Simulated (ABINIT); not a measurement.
Two runs on FeS2 (Marcasite).

```
Fe S
1.0
     4.44460    0.00000    0.00000
     0.00000    5.42460    0.00000
     0.00000    0.00000    3.38640
Fe S
2 4
Cartesian
  0.0000 0.0000 0.0000
  2.2223 2.7123 1.6932
  0.8907 2.0543 0.0000
  3.5539 3.3703 0.0000
  3.1130 0.6580 1.6932
  1.3316 4.7666 1.6932
```

The cell and positions come from the Crystallography Open Database and are kept as given unless a step says otherwise.

The first (ABINIT, G0W0 on PBE, norm-conserving files, 2×2×4 mesh, 89 bands, screening to 108.8 eV, Godby-Needs plasmon pole) moved the gap on the mesh from 0.81 eV to 0.72 eV.

Question: What gap does the second give (ABINIT, QSGW on PBE, norm-conserving files, 2×2×4 mesh, 89 bands, screening to 108.8 eV, Godby-Needs plasmon pole, carried to self-consistency)?

1.45 eV, that is +0.73 eV from the first. Updating levels and orbitals weakens the screening, and without vertex terms the gap overshoots.

The 2×2×4 mesh is coarse for this cell, which bears on the long-range parts of exchange and screening.

In the updated screening the q = 0 part is built from Kohn-Sham bands under a rigid shift, the other q from the quasiparticle levels.

Measured cost of this study's runs, whether or not they are used above (ABINIT, PBE, FeS2, 6 atoms, cutoff 41 Ha), all on 16 MPI ranks of Arm Neoverse N1, shared host:

| run | k-mesh | bands | screening cutoff | frequencies | runs | wall time |
| --- | --- | --- | --- | --- | --- | --- |
| SCF | 6×4×6 | – | – | – | 1 | 82 s |
| states at fixed density | 2×2×4 | 97 | – | – | 1 | 39 s |
| screening | 2×2×4 | 89 | 4 Ha | plasmon pole | 1 | 55 s |
| G0W0 self-energy | 2×2×4 | 89 | 4 Ha | plasmon pole | 1 | 9.7 s |
| QSGW self-energy, one cycle | 2×2×4 | 89 | 4 Ha | plasmon pole | 6 | 1.8 min each |
| screening, one cycle | 2×2×4 | 89 | 4 Ha | plasmon pole | 10 | 21 to 39 s each |

Each time is that of one step. Some steps read the files of earlier runs, which need not all be listed here.

[Paths, hosts, dates, memory and timing lines, banners, echoed tables and standing remarks are left out of the program output.]

[Logs are printed without paths, hosts, clocks, repeated set-up lines and the standing remarks that a program may print on its own settings, such as how far it seeks lower states.]

[Runs of the session that timed out or met a known fault of the program may be left out.]

[Hosts, paths, dates, database ids (printed as entryN), source tags and the programs' standing remarks are cut or masked in the printed files.]

[G0W0 gaps are taken among the corrected bands and points alone; a level outside them can change the order at an edge.]

[Where the unnamed code stands beside ABINIT at settings called matched, ABINIT's density can come from a denser mesh and the files from another edition; pairs whose starting gaps differed by over 0.03 eV were left out, so agreement reads better than it is.]
